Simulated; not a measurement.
# V_Hf (0) in a 96-atom cell of HfO2 (P2_1/c), part 2 of 2

How does the lattice of HfO2 (P2_1/c) respond to V_Hf at charge 0, and which states lie at the filling edge? The model is a cell of 96 host atoms with 1 Hf taken out.

Plane-wave PAW DFT, r2SCAN; relaxation and single points of a defect supercell.

So far: The structure; Relaxing the atoms, r2SCAN.

## 3. Single point

Level of this step: plane-wave PAW DFT, r2SCAN; single point of a neutral defect supercell on the structure relaxed with r2SCAN; PAW set soft_1.

Defect states can disperse in a cell of this size, so the energy is taken again at a 2×2×2 shifted mesh, on the relaxed structure. This run also reports how far each state near the gap is spread.

The sampling is now a 2×2×2 shifted mesh.

q0.point/input.yaml

```yaml
crystal:
  checkpoint: "../q0.relax_smeared.run"
  host: checkpoint
basis:
  ecutwfc: 500
  xc_grid: 2
hamiltonian:
  xc: r2scan
  pseudopotentials: { kind: paw, paw: { folder: soft_1 } }
kpoints:
  mp_grid: { grid: [2, 2, 2], shift: [0.5, 0.5, 0.5] }
scf:
  occupations: { method: fermi_dirac, width: 0.01 }
  max_iter: 100
output:
  forces: true
  eigenvalues: true
  charged_corrections:
    epsilon: [[5.04, 0.0, 0.14], [0.0, 5.07, 0.0], [0.14, 0.0, 4.75]]
    static_epsilon: [[20.65, 0.0, 1.35], [0.0, 18.84, 0.0], [1.35, 0.0, 15.26]]
    defect_position: [0.638089, 0.520914, 0.604131]
  eigenstates: { localisation: true }
  populations: true
  band_densities: [{ bands: [v1, v1] }, { bands: [c1, c1] }]
  write_density: true
  write_potential: true
  volumetric_format: npy
  elf: true
checkpoint:
  read: "../q0.relax_smeared.run"
  write: "../q0.point.run"
  compress: false
  write_wavefunctions: false
  write_every: 100000
```

The run is started by

```console
dft run input.yaml --threads 10 --pin off --max-ram 37683MiB --backend cuda --events-out ev --progress --plain --runs-dir out
```

Numbers of over 12 decimals in the logs are rounded to 6 here.

What it wrote:

```text
[...]
crystal.checkpoint: the structure is that of <dir>, a `relax` run, at its step 11: its result, under r2scan at a charge of 0 e; 95 atoms read, 0 with a starting moment; crystal.structure_sha256 for this input is
[...]
GPU FFT provider: cuFFT
GPU libraries: cuBLAS 13.8.2, cuFFT 12.4.0, cuSOLVER 12.3.4
Crystal: 95 atoms, lattice volume = 1107.655 Å³
Basis set: ecut = 500 eV, 28081 PW (Γ), exchange–correlation on 150×160×160 points (8 copies of the dense FFT grid, shifted against one another)
Bands: 714, of which v1, the nominal top of the filled ones, is band 595 counted from 1 (594 counted from 0)
Symmetry: 1 space group operations
[...]
k-points: 4 of 8 (time reversal used)
[...]
GPU buffer pool allocated for 480000 grid points (all kernels)
[...]
SCF iter  14: F=-524316.340857 eV  HF=-524316.340857 eV  |F-HF|=4.12e-8  |Δ(HF+E_count)|=   8.73e-9  Δρ=1.80e-6  dr2=4.68e-8  dr2_τ=2.11e-9  ethr=8.40e-12  ⟨swp⟩=9.5  Hψ=19351  notcnv=0
SCF 1 converged in 14 iterations: F = -524316.340857 eV  dr2 = 4.68e-8
[...]
SCF converged after 14 iterations
Free energy (F): -524316.340857 eV
[...]
Internal energy: -524316.329239 eV  (E = F + TS)
E sigma→0 (E₀):  -524316.335048 eV
Entropy (-TS):   -0.011619 eV (-0.122 meV/atom)
Fermi energy:    11.971247 eV
[...]
--- Forces (eV/Å), atoms counted from 1 ---
  atom   1  Hf     0.00013717     0.00345385    -0.01615251
  atom   2  Hf     0.04397176    -0.00030753     0.00651998
  [... 19 atoms left out ...]
  atom  22  O      0.01039138     0.00553904    -0.03276465
  [... 30 atoms left out ...]
  atom  53  O      0.00951132     0.00575163     0.01009365
  [... 14 atoms left out ...]
  atom  68  O      0.01006598    -0.00562361     0.03893220
  [... 15 atoms left out ...]
  atom  84  O     -0.02956271    -0.01083122     0.02790365
  atom  85  Hf     0.04136237     0.00311678    -0.01665156
  [... 1 atom left out ...]
  atom  87  Hf     0.00534443    -0.01157657    -0.00551841
  [... 1 atom left out ...]
  atom  89  O      0.00367333     0.02521368    -0.03288412
  atom  90  O      0.01315799    -0.00130291     0.00572345
  [... 1 atom left out ...]
  atom  92  O     -0.00859853    -0.00556174     0.01016579
  [... 3 atoms left out ...]
  max |Σ_I F_I| component: 2.30e-3 eV/Å
--- Band table (eV) ---
[...]
[... further k-points left out ...]
--- Löwdin populations: 95 sites ---
  site symbol       q [e]
     0     Hf     24.4954
     1     Hf     24.4898
  [... 19 atoms left out ...]
    21      O      6.5027
  [... 30 atoms left out ...]
    52      O      6.6546
  [... 14 atoms left out ...]
    67      O      6.6427
  [... 15 atoms left out ...]
    83      O      6.5447
    84     Hf     24.4875
  [... 1 atom left out ...]
    86     Hf     24.4741
  [... 1 atom left out ...]
    88      O      6.6412
    89      O      6.6449
  [... 1 atom left out ...]
    91      O      6.5447
  [... 3 atoms left out ...]
  spilling = 0.002692 (of n_electrons = 1190.000000)
--- Band densities, each state counted as filled ---
  window                                       electrons  max residual (eV)  cut levels
  bands: [v1, v1]                               2.000000             3.6e-9           0
  bands: [c1, c1]                               2.000000             4.6e-8           0
```

Elapsed: 14 s, on 1 × NVIDIA H100 80GB HBM3 with 10 threads of AMD EPYC 7R13 (Zen 3), shared host; peak memory 3.9 GiB; 66 s of CPU time.

Under r2SCAN at a 2×2×2 shifted mesh the largest force component on this structure is 0.08 eV/Å.

From eigenstates.tsv, first k-point; energies on the run's zero. The participation number counts the atoms that a state is spread over, of 95; bands count from 0.

```
spin  band  energy (eV)  occupation  participation  largest share on  share
both   589       11.701        2.00           32.4               O90   0.10
both   590       11.758        2.00           27.4               O84   0.11
both   591       11.788        2.00           24.4               O68   0.11
both   592       11.845        2.00           15.3               O92   0.20
both   593       11.884        2.00           19.2               O68   0.13
both   594       11.923        1.98           30.3               O84   0.08
both   595       11.991        0.24           25.8               O22   0.11
both   596       12.053        0.00           13.9               O92   0.16
both   597       16.921        0.00           48.7              Hf52   0.05
both   598       17.027        0.00           48.4              Hf74   0.06
both   599       17.125        0.00           56.9               Hf4   0.04
```

Valence electrons by atom (Löwdin), nearest atoms first, with the excess over far atoms of the same element, which can also hold differences between inequivalent host sites (the log counts sites from 0):

```
atom  distance from the centre (Å)  electrons  excess
 O92                          2.12      6.545  -0.152
 O22                          2.24      6.503  -0.194
 O68                          2.32      6.643  -0.054
 O90                          2.39      6.645  -0.052
 O53                          2.41      6.655  -0.042
 O84                          2.43      6.545  -0.152
 O89                          2.45      6.641  -0.056
 Hf2                          3.25     24.490  -0.008
```

ELF in the ab plane at fractional z = 0.604, through the centre, with atoms of Hf and O within 0.45 Å of it. It is the smooth field of the valence electrons, not physical close to the nuclei.

Values, 13 rows by 16 columns, each cell a mean:
```
0.63 0.40 0.57 0.26 0.05 0.12 0.68 0.73 0.66 0.38 0.57 0.27 0.05 0.09 0.62 0.76
0.75 0.22 0.04 0.09 0.10 0.13 0.47 0.73 0.70 0.17 0.04 0.09 0.11 0.11 0.49 0.76
0.18 0.04 0.02 0.05 0.28 0.73 0.59 0.19 0.17 0.06 0.02 0.05 0.30 0.72 0.54 0.23
0.60 0.46 0.08 0.05 0.20 0.58 0.48 0.36 0.73 0.59 0.10 0.03 0.27 0.66 0.51 0.27
0.75 0.47 0.12 0.12 0.33 0.23 0.07 0.49 0.79 0.66 0.11 0.05 0.21 0.19 0.07 0.47
0.18 0.50 0.76 0.45 0.15 0.14 0.06 0.10 0.16 0.12 0.01 0.02 0.11 0.13 0.04 0.11
0.42 0.60 0.82 0.55 0.04 0.20 0.69 0.74 0.43 0.05 0.00 0.01 0.01 0.05 0.38 0.63
0.77 0.28 0.18 0.10 0.08 0.27 0.75 0.74 0.63 0.09 0.01 0.04 0.06 0.08 0.61 0.73
0.51 0.13 0.03 0.08 0.13 0.38 0.40 0.44 0.24 0.02 0.02 0.06 0.17 0.48 0.39 0.52
0.26 0.17 0.03 0.03 0.28 0.78 0.69 0.18 0.38 0.27 0.04 0.03 0.34 0.80 0.68 0.15
0.77 0.58 0.10 0.11 0.22 0.27 0.19 0.47 0.79 0.64 0.12 0.10 0.22 0.26 0.16 0.48
0.48 0.33 0.39 0.19 0.36 0.33 0.06 0.27 0.46 0.33 0.39 0.20 0.40 0.39 0.07 0.31
0.16 0.71 0.84 0.56 0.08 0.07 0.16 0.32 0.17 0.69 0.85 0.59 0.10 0.10 0.11 0.24
```
Columns run along a (10.2 Å), rows up along b (10.4 Å). Atoms in or near the plane, at fractional coordinates: Hf at (0.14, 0.02), O at (0.44, 0.43), Hf at (0.36, 0.77), Hf at (0.14, 0.52), O at (0.46, 0.92), Hf at (0.86, 0.27), Hf at (0.64, 0.02), O at (0.97, 0.41), Hf at (0.85, 0.76), O at (0.97, 0.91).

Valence density in the ab plane at fractional z = 0.604, through the centre, with atoms of Hf and O within 0.45 Å of it. It is the smooth field of the valence electrons, not physical close to the nuclei.

Ten steps, logarithmic in the rise over the least value, from '_' (0 e/Å³) to '@' (47 e/Å³), each cell a mean:
```
::::--****==::________..::----::::==****--..________..::--
==::....::..__________..==++++--..........__________::==++
--::__________________..--====::..________________..::==++
..______________..::::::::::::..______________..::::..::::
________________::==**++::..________________..--++++--..__
________________::++##**--..________________::++####==..__
....____________..--==--......::..__________..--++++--....
::::..__________........__..::::::..__________........__..
::::....________....________......______________________..
....::--==--..____________________________________________
__..==##%%**--..__________________________________________
....++%%@@%%==..________....____________________________..
::::--++**++::______..::====::______________________..::--
==::....::..________..--++++--..____________________::==++
==::________________..::====::____________________..::--==
....____________....::::::....______________....--::::::::
________________::==++==::__________________..==****--..__
________________::++##++--..________________..==##**==..__
....____________..--==--..........__________..::====::....
::::..__________........__..::::::..__________......____..
::::....______......________..::......______......______..
....::--==::......____________....::==--::......__________
__..==##%%**::__________________::**%%%%==..______________
..::++@@@@##--____________......--##@@@@++::______________
```
Columns run along a (10.2 Å), rows up along b (10.4 Å). Atoms in or near the plane, at fractional coordinates: Hf at (0.14, 0.02), O at (0.44, 0.43), Hf at (0.36, 0.77), Hf at (0.14, 0.52), O at (0.46, 0.92), Hf at (0.86, 0.27), Hf at (0.64, 0.02), O at (0.97, 0.41), Hf at (0.85, 0.76), O at (0.97, 0.91).

Electrostatic potential energy in the ab plane at fractional z = 0.604, through the centre, with atoms of Hf and O within 0.45 Å of it. With pseudopotentials it is smooth inside the atoms' cores, unlike the true potential.

Ten even steps from '_' (-21 eV) to '@' (21 eV), each cell a mean:
```
**++::______==##%%%%@@@@**----**==..____::++##%%@@@@%%**==
..****====++##%%%%%%%%##::____==##++====**##%%%%%%%%**..__
::##%%%%##%%%%%%%%######--__..**%%%%##%%%%%%%%%%####**..__
%%@@@@@@@@%%%%%%**==--==****##@@@@@@@@@@%%%%##++====******
@@@@@@@@@@@@%%**--______--**%%@@@@@@@@@@%%##++..____::**%%
@@@@@@@@@@%%%%**::______::**%%@@@@@@@@@@%%##--______..==##
%%@@@@@@@@%%%%##==..__..==##%%%%@@@@@@@@%%##++..____::**%%
####%%%%%%%%%%%%##**++**##%%##++%%@@@@@@@@%%##**====**##%%
%%######**####%%%%%%%%%%%%@@@@%%@@@@@@@@@@@@%%%%%%%%%%%%@@
%%##++::..::++##%%%%@@@@@@@@@@@@@@@@@@@@@@@@@@@@@@@@@@@@@@
%%++..__::__::**%%@@@@@@@@@@@@@@@@@@@@@@@@@@@@@@@@@@@@@@@@
##==__..==....++%%@@@@@@@@@@@@@@@@@@@@@@@@@@@@@@@@@@@@@@@@
++**::______--**%%@@@@**::..++@@@@@@@@@@@@@@@@@@@@@@@@**==
__****====++**%%%%%%%%--____::@@@@@@@@@@@@@@@@@@%%%%##..__
::##%%%%##%%%%%%%%####++::::**@@@@@@@@@@@@@@%%######**::__
%%@@@@@@@@@@%%%%**==--==**##%%@@@@@@@@@@@@%%##==::--==****
@@@@@@@@@@@@%%##==______--**%%@@@@@@@@@@%%##==..____..++%%
@@@@@@@@@@%%%%**::______::**%%@@@@@@@@@@%%##==______..++##
%%@@@@@@@@%%%%##==..__..==##%%%%@@@@@@@@%%##++--....--**%%
####%%%%%%%%%%%%##**++**##%%%%**%%%%%%%%%%%%##******##%%%%
%%######**##%%%%%%%%%%%%%%@@%%######****##%%%%%%%%%%%%@@@@
%%##==::..--**##%%%%@@@@@@@@%%%%**--..::==**%%%%@@@@@@@@@@
##++......__--**%%@@@@@@@@@@%%##--__......==##%%@@@@@@@@@@
##==__::--__::**%%%%@@@@@@@@%%**::__--::__==##%%@@@@@@@@%%
```
Columns run along a (10.2 Å; values clipped at the 3rd and 97th percentile), rows up along b (10.4 Å). Atoms in or near the plane, at fractional coordinates: Hf at (0.14, 0.02), O at (0.44, 0.43), Hf at (0.36, 0.77), Hf at (0.14, 0.52), O at (0.46, 0.92), Hf at (0.86, 0.27), Hf at (0.64, 0.02), O at (0.97, 0.41), Hf at (0.85, 0.76), O at (0.97, 0.91).

From the caveats of place-levels on the r2SCAN run of this state at a 2×2×2 shifted mesh, each cut to its opening words:

- charge 0: its displacements don't fall off away from the defect: farther atoms stand 0.017 Å off the host's places

## 4. Summary of results

```json
{
 "charge": "0",
 "total moment": "none, the run has no spin polarisation",
 "energy over the lowest state of this charge, uncorrected": "1.22 eV",
 "energy gained in the first finished relaxation of this state as set up": "3.28 eV, from the randomly displaced start",
 "largest displacement from the ideal sites": "0.37 Å",
 "atoms nearest to the centre": "O 2.12, O 2.24, O 2.32, O 2.39, O 2.41, O 2.43, O 2.45 Å",
 "states at the filling edge": "filled in part"
}
```

**Reading.** At charge 0 the cell relaxes by 3.28 eV from its start (a figure that depends in part on that start) in its first finished relaxation; after the last one (r2SCAN) atoms stand up to 0.37 Å from the ideal sites. place-levels (r2SCAN) holds charge 0 at 2 μB (lowest) and 0 μB (1.22 eV over the lowest), and puts (0/−1) at 0.12 eV above the valence top, with a gap of 4.60 eV. Another run of this charge, with another spin or start, lies 1.22 eV lower under r2SCAN at a 2×2×2 shifted mesh, so this is not the ground state. The energy fell by 3.275 eV from the randomly displaced start; against the sites as typed, O84 ends farthest off, by 0.37 Å. Under r2SCAN at a 2×2×2 shifted mesh, some levels at the filling edge are filled in part, under a smearing of 0.01 eV. Fixed occupations did not converge here, and a width of 0.01 eV did. What this leaves open: r2SCAN makes the gap too small and tends to spread out bound carriers; spin–orbit coupling, which can matter with heavy atoms, is left out.

[Logs are printed without paths, hosts, clocks, repeated set-up lines and the standing remarks that a program may print on its own settings, such as how far it seeks lower states.]

[Hosts, paths, dates, database ids (printed as entryN), source tags and the programs' standing remarks are cut or masked in the printed files.]

[A defect's name tells the site on which it was built; relaxed atoms can leave that site.]

[For some hosts the program warned that the k-mesh of the response run may be too coarse for force constants and the static dielectric constant; such warnings are not shown here.]
